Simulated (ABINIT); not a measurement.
Some values are withheld and marked by numbers in brackets.

## ZnS (F-43m): the gap against temperature

Symmetry: F-43m, No. 216, cubic system. Conventional cell: a = 5.295 Å, b = 5.295 Å, c = 5.295 Å, α = 90.00°, β = 90.00°, γ = 90.00°. Zn has 4 S at 2.29 Å nearest. S has 4 Zn at 2.29 Å nearest. Farther neighbours and most contacts between anions are not listed.

```
Zn S
1.0
    -2.64759    0.00000    2.64759
     0.00000    2.64759    2.64759
    -2.64759    2.64759    0.00000
Zn S
1 1
Direct
  0.25000 0.25000 0.25000
  0.00000 0.00000 0.00000
```

```yaml
method: DFT LDA, scalar-relativistic, plane waves, PseudoDojo norm-conserving pseudopotentials
program: ABINIT 10.8.3
settings_of_one_run: cutoff 38 Ha, 12×12×12 k-mesh, nonlocal form spherical harmonics, fixed occupations, tolvrs 1.00e-10, 4×4×4 q-mesh
notes: The database entry behind the starting cell differs from later determinations by our own check (about 0.1 % short). The program’s warnings: ASR/=0 not allowed with q/=0 => ASR reset to 0 locally 
. The base run prints -0.44 GPa, mostly the error of a finite basis; the relaxation, with a smoothed and higher cutoff, had brought the cell to rest. These are harmonic frequencies at zero temperature: anharmonic shifts and linewidths and thermal expansion are left out.
space_group_after_relaxation: F-43m
volume_per_atom: 18.6 Å³
highest_optical_zone_centre_mode_no_lo_to_term: 291.9 cm⁻¹
highest_mode_moved_by_the_lo_to_term: [1]
mean_high_frequency_dielectric_constant: 6.22
largest_born_charge_in_size_third_of_the_trace: 1.91 e
mean_static_dielectric_constant: 8.85
q_mesh: 4×4×4
lowest_mode_on_the_q_mesh_acoustic_ones_at_the_zone_centre_apart: 57.6 cm⁻¹
zero_point_energy_per_atom: 41.4 meV
heat_capacity_at_300_k: 22.3 J/(mol atoms K)
vibrational_entropy_at_300_k: 28.6 J/(mol atoms K)
kohn_sham_gap_on_the_mesh: 2.13 eV
zero_point_shift_of_the_gap: -52 meV
shift_of_the_gap_at_300_k: -113 meV
imaginary_modes_on_the_q_mesh: none
```

Fill in the bracketed values.

[1] highest mode moved by the LO-TO term (ZnS): 348.1 cm⁻¹. Along the directions run, the highest mode that the macroscopic field moves lies at 348 cm⁻¹.

Wall times in the study that this comes from, which may hold more runs than are used here (ABINIT, LDA, ZnS, 2 atoms), on shared hosts:

| run | k-mesh | cutoff | q-mesh | fine q-mesh | hardware | runs | wall time |
| --- | --- | --- | --- | --- | --- | --- | --- |
| single point | 6×6×6 | 38 Ha | – | – | 16 MPI ranks of Arm Neoverse V2 | 1 | 4.4 s |
| relax cell and atoms | 10×10×10 | 47 Ha | – | – | 16 MPI ranks of Arm Neoverse V2 | 1 | 45 s |
| single point | 12×12×12 | 38 Ha | – | – | 16 MPI ranks of Arm Neoverse V2 | 1 | 12 s |
| non-self-consistent bands | 12×12×12 | 38 Ha | – | – | 16 MPI ranks of Arm Neoverse V2 | 1 | 5.8 s |
| zone-centre linear response | 12×12×12 | 38 Ha | – | – | 16 MPI ranks of Arm Neoverse V2 | 1 | 7.4 min |
| phonons by linear response | 12×12×12 | 38 Ha | 4×4×4 | – | 16 MPI ranks of Arm Neoverse V2 | 1 | 65 min |
| phonon dispersion | 12×12×12 | 38 Ha | 4×4×4 | – | 1 thread of Arm Neoverse V2 | 1 | 0.68 s |
| phonon density of states | 12×12×12 | 38 Ha | 4×4×4 | – | 1 thread of Arm Neoverse V2 | 1 | 1.8 s |
| zone-centre analysis | 12×12×12 | 38 Ha | – | – | 1 thread of Arm Neoverse V2 | 1 | 0.51 s |
| non-self-consistent bands | 24×24×24 | 38 Ha | – | – | 16 MPI ranks of Arm Neoverse V2 | 1 | 36 s |
| band edges against temperature | 24×24×24 | 38 Ha | 4×4×4 | 4×4×4 | 16 MPI ranks of Arm Neoverse V2 | 1 | 3.8 s |
| band edges against temperature | 24×24×24 | 38 Ha | 4×4×4 | 12×12×12 | 16 MPI ranks of Arm Neoverse V2 | 1 | 12 s |
| band edges against temperature | 24×24×24 | 38 Ha | 4×4×4 | 24×24×24 | 16 MPI ranks of Arm Neoverse V2 | 2 | 29 s each |

Each time is that of one step. Some steps read the files of earlier runs, which need not all be listed here.

[Host names and launcher messages were left out of these logs when they were recorded.]

[Logs are printed without paths, hosts, clocks, repeated set-up lines and the standing remarks that a program may print on its own settings, such as how far it seeks lower states.]

[Hosts, paths, dates, database ids (printed as entryN), source tags and the programs' standing remarks are cut or masked in the printed files.]
